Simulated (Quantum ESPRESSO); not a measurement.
## Bands by layer and vacuum level of monolayer T-HfS2, strain +3 %

How far below the vacuum do the levels of monolayer T-HfS2, strain +3 % lie, and where along the normal do they sit? Spin–orbit coupling is left out of the bands unless a step names it.

Method: DFT, PBEsol, plane waves, ultrasoft GBRV pseudopotentials, scalar-relativistic, in Quantum ESPRESSO 7.5.

Most raw output is cut from this account.

## 1. The starting structure

The cell holds 3 atoms: 2 S and 1 Hf. Its edges and angles: a = 3.749 Å, b = 3.749 Å, c = 17.859 Å, α = 90.0°, β = 90.0°, γ = 120.0°. It derives from HfS2. How the cell was made: sheets cut from a layered crystal; 1 sheet; biaxial strain (%): 3. Regions: L1, 1 atom (1 S); L2, 1 atom (1 Hf); L3, 1 atom (1 S). Vacuum lies along c.

As a file:

```cif
data_structure
_symmetry_space_group_name_H-M 'P 1'
_symmetry_Int_Tables_number 1
_cell_length_a 3.7489
_cell_length_b 3.7489
_cell_length_c 17.8588
_cell_angle_alpha 90.000
_cell_angle_beta 90.000
_cell_angle_gamma 120.000
_cell_volume 217.36
loop_
_atom_site_label
_atom_site_type_symbol
_atom_site_fract_x
_atom_site_fract_y
_atom_site_fract_z
_atom_site_occupancy
S1 S 0.33333 0.66667 0.58004 1
Hf2 Hf 0.00000 0.00000 0.50000 1
S3 S 0.66667 0.33333 0.41996 1
```

## 2. Relaxation

Levels and vacuum steps follow bond lengths, so the atoms are relaxed first. A dispersion term is on.

relax.in reads:

```
&control
  calculation = 'relax'
  prefix = 'pes'
  outdir = './tmp'
  pseudo_dir = './pp'
  tprnfor = .true.
  nstep = 45
  forc_conv_thr = 0.00117
/
&system
  ibrav = 0
  nat = 3
  ntyp = 2
  ecutwfc = 40.0
  ecutrho = 200.0
  occupations = 'smearing'
  nbnd = 20
  smearing = 'fd'
  degauss = 0.00147
  vdw_corr = 'dft-d3'
  dftd3_version = 4
/
&electrons
  conv_thr = 1.8e-08
  mixing_beta = 0.3
  electron_maxstep = 120
  mixing_mode = 'local-TF'
/
&ions
/
ATOMIC_SPECIES
S 32.0600 s_pbesol_v1.4.uspp.F.UPF
Hf 178.4900 hf_pbesol_v1.uspp.F.UPF
CELL_PARAMETERS angstrom
 3.748854105 0.000000000 0.000000000
 -1.874427053 3.246602890 0.000000000
 0.000000000 0.000000000 17.858806214
ATOMIC_POSITIONS crystal
S 0.333333333 0.666666667 0.580039119
Hf 0.000000000 0.000000000 0.500000000
S 0.666666667 0.333333333 0.419960881
K_POINTS automatic
6 6 1 0 0 0
```

On the command line:

```bash
$ OMP_NUM_THREADS=1 mpirun -n 4 pw.x -nk 4 -in relax.in > relax.out
```

Wall time 64 s (4 MPI ranks of Arm Neoverse V2, shared host); 4.2 min of CPU time.

Step by step:

```
step  energy less that of the first step (eV)  largest force (eV/Å)
   1                                   0.0000                0.6495
   2                                  -0.0156                0.5141
   3                                  -0.0285                0.3630
   4                                  -0.0394                0.1333
   5                                  -0.0411                0.0009
   6                                  -0.0411                0.0001
```

The atoms that moved most (Å):

```
atom     dx     dy      dz  length
  S1  0.000  0.000  -0.063   0.063
  S3  0.000  0.000   0.063   0.063
```

Final coordinates:

```
CELL_PARAMETERS angstrom
3.74885 0.00000 0.00000
-1.87443 3.24660 0.00000
0.00000 0.00000 17.85881
ATOMIC_POSITIONS crystal
S 0.33333 0.66667 0.57652
Hf 0.00000 0.00000 0.50000
S 0.66667 0.33333 0.42348
```

This step gave:

```
free energy       : -2815.5140 eV
Fermi energy      : -1.465 eV
gap on the k-mesh : 1.636 eV
```

The relaxation ends 14 meV an atom lower, with a largest force of 1.3e-4 eV/Å.

## 3. Self-consistent run

The self-consistent run comes first.

scf.in reads:

```
&control
  calculation = 'scf'
  prefix = 'pes'
  outdir = './tmp'
  pseudo_dir = './pp'
  tprnfor = .true.
/
&system
  ibrav = 0
  nat = 3
  ntyp = 2
  ecutwfc = 40.0
  ecutrho = 200.0
  occupations = 'smearing'
  nbnd = 20
  smearing = 'fd'
  degauss = 0.00147
/
&electrons
  conv_thr = 1.8e-08
  mixing_beta = 0.3
  electron_maxstep = 120
  mixing_mode = 'local-TF'
/
ATOMIC_SPECIES
S 32.0600 s_pbesol_v1.4.uspp.F.UPF
Hf 178.4900 hf_pbesol_v1.uspp.F.UPF
CELL_PARAMETERS angstrom
 3.748854330 0.000000000 0.000000000
 -1.874427170 3.246601570 0.000000000
 0.000000000 0.000000000 17.858807260
ATOMIC_POSITIONS crystal
S 0.333333330 0.666666670 0.576521070
Hf 0.000000000 0.000000000 0.500000000
S 0.666666670 0.333333330 0.423478930
K_POINTS automatic
12 12 1 0 0 0
```

On the command line:

```bash
$ OMP_NUM_THREADS=1 mpirun -n 4 pw.x -nk 4 -in scf.in > scf.out
```

Elapsed: 30 s, on 4 MPI ranks.

This step gave:

```yaml
free_energy: -2815.0012 eV
fermi_energy: -2.023 eV
gap_on_the_k_mesh: 1.641 eV
```

## 4. Planar potential and vacuum level

pp.x writes the bare plus Hartree potential and average.x takes its planar mean, whose flat part in the vacuum is the vacuum level.

pp.in reads:

```
&inputpp
  prefix = 'pes'
  outdir = './tmp'
  filplot = 'v.dat'
  plot_num = 11
/
```

average.in reads:

```
1
v.dat
1.0
400
3
3.779
```

On the command line:

```bash
$ OMP_NUM_THREADS=1 pp.x -in pp.in > pp.out
$ OMP_NUM_THREADS=1 average.x < average.in > average.out
```

Elapsed: 2.2 s, on 1 MPI rank.

This step gave:

```
ionisation potential, upper face                                    : 6.618 eV
upper vacuum level less the lowest empty level (Kohn–Sham affinity) : 4.977 eV
ionisation potential, lower face                                    : 6.618 eV
```

From the valence-band maximum. Planar mean, electrostatic potential against z:

```csv
z (Å),"planar mean, electrostatic potential (eV)"
0,6.62
1,6.62
2,6.62
3,6.62
4,6.62
5,6.60
6,6.34
7,0.245
8,-6.76
9,-4.04
10,-7.87
11,2.45
12,6.44
13,6.61
14,6.62
15,6.62
16,6.62
17,6.62
```

## 5. Bands by layer

The bands are solved at chosen points on the fixed potential, and their plane-wave coefficients give each state's share by layer.

bands.in reads:

```
&control
  calculation = 'bands'
  prefix = 'pes'
  outdir = './tmp'
  pseudo_dir = './pp'
  verbosity = 'high'
/
&system
  ibrav = 0
  nat = 3
  ntyp = 2
  ecutwfc = 40.0
  ecutrho = 200.0
  occupations = 'smearing'
  nbnd = 20
  smearing = 'fd'
  degauss = 0.00147
/
&electrons
  conv_thr = 1.8e-08
  mixing_beta = 0.3
  electron_maxstep = 120
  mixing_mode = 'local-TF'
  diago_full_acc = .true.
/
ATOMIC_SPECIES
S 32.0600 s_pbesol_v1.4.uspp.F.UPF
Hf 178.4900 hf_pbesol_v1.uspp.F.UPF
CELL_PARAMETERS angstrom
 3.748854330 0.000000000 0.000000000
 -1.874427170 3.246601570 0.000000000
 0.000000000 0.000000000 17.858807260
ATOMIC_POSITIONS crystal
S 0.333333330 0.666666670 0.576521070
Hf 0.000000000 0.000000000 0.500000000
S 0.666666670 0.333333330 0.423478930
K_POINTS crystal
48
 0.33333333 0.33333333 0.00000000 1
 0.31666667 0.31666667 0.00000000 1
 0.30000000 0.30000000 0.00000000 1
 0.28333333 0.28333333 0.00000000 1
 0.26666667 0.26666667 0.00000000 1
 0.25000000 0.25000000 0.00000000 1
 ! [... 40 more points ...]
 0.36666667 0.26666667 0.00000000 1
 0.35000000 0.30000000 0.00000000 1
```

On the command line:

```bash
$ OMP_NUM_THREADS=1 mpirun -n 4 pw.x -nk 4 -in bands.in > bands.out
```

It took 26 s on 4 MPI ranks.

A(k,E), total over k along the path and E. Zero: valence-band maximum.

Ten even steps from '_' (0.02 eV⁻¹) to '@' (2.62 eV⁻¹), each cell a mean:
```
....::--====**%%****##**++++****======::..____________......
....__......::::................::::..........__________....
++++============--....______....::====++**####****++++++++++
++++****==::::::--====--::::======++++==----------==++++++++
--====++++******++----======--====::..____________....------
::::....::::--==**##%%%%##%%##**==--::............--==--::::
__________________....::--::::..::::----========--::________
______________________......________________________________
______________........::::::........________________________
________..--======++##@@@@@@%%**++====::....________________
....::====--::::++**##++==++##**++++==++++++======--::......
@@%%**--::--========..........----::--====++**######**##%%@@
**##%%%%%%##++++--..............--======++******##%%%%####**
..::--++******++++====++++++====++**######****##**++++++::..
##%%##++++**##%%%%##**********######**++++====--====++**%%##
##**++++**++==----======================::....__......--++##
....::....____________......__________..--==--::::--==--::..
__________________________________________..::::::....______
____________________________________________________________
____________________________________________________________
____________________________________________________________
____________________________________________________________
```
Columns: k along the path (Å⁻¹) from 0 to 2.64; rows upwards: E (eV) from -7.31 to 5.35.

A(k,E), top over k along the path and E. Zero: valence-band maximum.

Ten even steps from '0' (0.01 eV⁻¹) to '9' (0.95 eV⁻¹), each cell a mean:
```
001123454454445433210000000000
000000111100000111100000000000
211011122100000112222110111112
122221111232123322211000001111
112233332112222221000000000111
000011122333233221100000022110
000000000001110011222222210000
000000000000000000000000000000
000000001012221110000000000000
000012344579998644321000000000
112442124674446654445544322111
875323444310001332234566666678
567776543100000134334555577665
123455543333333334665556545421
665444665544344455544433344566
654444322333333333332100011246
111110000000000000012322223321
000000000000000000000012210000
000000000000000000000000000000
000000000000000000000000000000
000000000000000000000000000000
000000000000000000000000000000
```
Columns: k along the path (Å⁻¹) from 0 to 2.64; rows upwards: E (eV) from -7.31 to 5.35.

A(k,E), middle over k along the path and E. Zero: valence-band maximum.

Ten even steps from '0' (0.01 eV⁻¹) to '9' (1.31 eV⁻¹), each cell a mean:
```
011223454321112333320000000010
111111111000000011111111111111
665555432100000012458999987666
567642112221111234554445566665
334455554322222442100000011233
221112335677777532111000123222
000000000112321112222222210000
000000000000000000000000000000
000000000000000000000000000000
000000111122122211100000000000
000110001111111111112211111000
332101111100000010111222222333
233332211000000011112333333322
011223322333333333333222222210
333223455444444444322111111233
322222222333333322321000000123
000000000000000000001211112110
000000000000000000000011100000
000000000000000000000000000000
000000000000000000000000000000
000000000000000000000000000000
000000000000000000000000000000
```
Columns: k along the path (Å⁻¹) from 0 to 2.64; rows upwards: E (eV) from -7.31 to 5.35.

Peaks of A(k,E) at the labelled points: for each region the eleven nearest the zero at most, each over 6 % of that point's highest, and the highest may be left out; weight and spread sum the levels within three half widths or 0.3 eV, so near peaks share levels. Peaks of the spectral function, the first 40 of 55 rows:

```
point  weight on  E (eV)  A (1/eV)  weight near the peak  rms spread of levels (eV)
    K      total   -3.57     2.323                     3                       0.19
    K      total   -3.23      3.57                     3                       0.19
    K      total   -1.49     4.823                     3                      0.011
    K      total    2.57     1.716                     1                          0
    K      total    3.71     3.263                     2                          0
    K        top   -3.57     0.717                  0.91                      0.191
    K        top   -3.23     1.069                  0.91                      0.191
    K        top   -1.49     1.581                 0.986                      0.011
    K        top    2.57     0.252                 0.146                          0
    K        top    3.71     0.435                 0.264                          0
    K     middle   -3.23     0.765                 0.626                      0.186
    K     middle   -1.51     1.012                 0.627                      0.007
    K     middle    2.57     0.858                   0.5                          0
    K     middle    3.71     1.847                  1.14                          0
    Γ      total   -3.63     1.763                     1                          0
    Γ      total   -2.73     3.297                     2                          0
    Γ      total   -0.51     2.078                     3                      0.245
    Γ      total   -0.01     3.457                     3                      0.245
    Γ      total    2.07     3.319                     2                          0
    Γ      total    3.01     1.792                     1                          0
    Γ      total    5.23     2.076                     2                       0.31
    Γ        top   -3.63     0.468                 0.268                          0
    Γ        top   -2.73     0.767                 0.461                          0
    Γ        top   -0.49     0.654                 1.083                      0.231
    Γ        top   -0.01     1.325                 1.083                      0.231
    Γ        top    2.07     0.422                 0.239                          0
    Γ        top    3.01     0.496                  0.29                          0
    Γ        top    5.21     0.582                 0.294                          0
    Γ     middle   -3.63     0.641                 0.368                          0
    Γ     middle   -2.73     1.108                 0.675                          0
    Γ     middle   -0.51     0.373                 0.331                      0.253
    Γ     middle   -0.01     0.272                 0.331                      0.253
    Γ     middle    2.07     1.652                 1.023                          0
    Γ     middle    3.01     0.389                 0.193                          0
    M      total   -4.49     1.647                     1                          0
    M      total   -2.73     2.011                     2                      0.226
    M      total   -2.29     2.246                     3                      0.356
    M      total   -1.89     2.165                     2                       0.21
    M      total   -1.05     2.948                     2                      0.076
    M      total    1.63     1.651                     1                          0
```

States with weight above 0.08 nearest the zero at K of the zone, within the window kept, -4.5 to 5.4 eV (levels that the program groups as degenerate share a row):

| E (eV) | weight, total | weight, top | weight, middle |
| --- | --- | --- | --- |
| -3.62 | 1.00 | 0.32 | 0.20 |
| -3.21 | 2.00 | 0.59 | 0.43 |
| -1.50 | 2.00 | 0.58 | 0.56 |
| -1.48 | 1.00 | 0.41 | 0.07 |
| 2.58 | 1.00 | 0.15 | 0.50 |
| 3.70 | 2.00 | 0.26 | 1.14 |

States with weight above 0.08 nearest the zero at Γ of the zone, within the window kept, -4.5 to 5.4 eV (levels that the program groups as degenerate share a row):

```
E (eV)  weight, total  weight, top  weight, middle
 -3.62           1.00         0.27            0.37
 -2.72           2.00         0.46            0.68
 -0.52           1.00         0.30            0.20
  0.00           2.00         0.79            0.13
  2.07           2.00         0.24            1.02
  3.02           1.00         0.29            0.19
  5.21           1.00         0.29            0.07
```

States with weight above 0.08 nearest the zero at M of the zone, within the window kept, -4.5 to 5.4 eV (levels that the program groups as degenerate share a row):

```csv
E (eV),"weight, total","weight, top","weight, middle"
-4.50,1.00,0.28,0.26
-2.75,1.00,0.34,0.17
-2.29,1.00,0.30,0.18
-1.87,1.00,0.29,0.29
-1.11,1.00,0.35,0.14
-0.96,1.00,0.33,0.20
1.64,1.00,0.24,0.30
3.70,1.00,0.07,0.67
3.85,1.00,0.04,0.79
```

## 6. Results

| Item | Value |
| --- | --- |
| ionisation potential | 6.62 eV |
| electron affinity (Kohn–Sham) | 4.98 eV |

In words: The valence top of monolayer T-HfS2, strain +3 % lies 6.62 eV below the vacuum and the lowest empty level 4.98 eV. The gap on the path is indirect, from Γ to M. The structure comes from a computed Materials Project entry, not from a measurement. The strain counts from the parent's lattice, not from this functional's own. Spin–orbit coupling is left out, which matters for the heavy atoms here. The affinity uses the Kohn–Sham gap, which is too small, so the true affinity is lower and the true ionisation potential usually higher.

[Logs are printed without paths, hosts, clocks, repeated set-up lines and the standing remarks that a program may print on its own settings, such as how far it seeks lower states.]

[Hosts, paths, dates, database ids (printed as entryN), source tags and the programs' standing remarks are cut or masked in the printed files.]

[Maps of the electrostatic potential energy from the unnamed code leave out the sawtooth potential of an applied field or a dipole correction, so their vacuum need not be flat; work functions include it.]
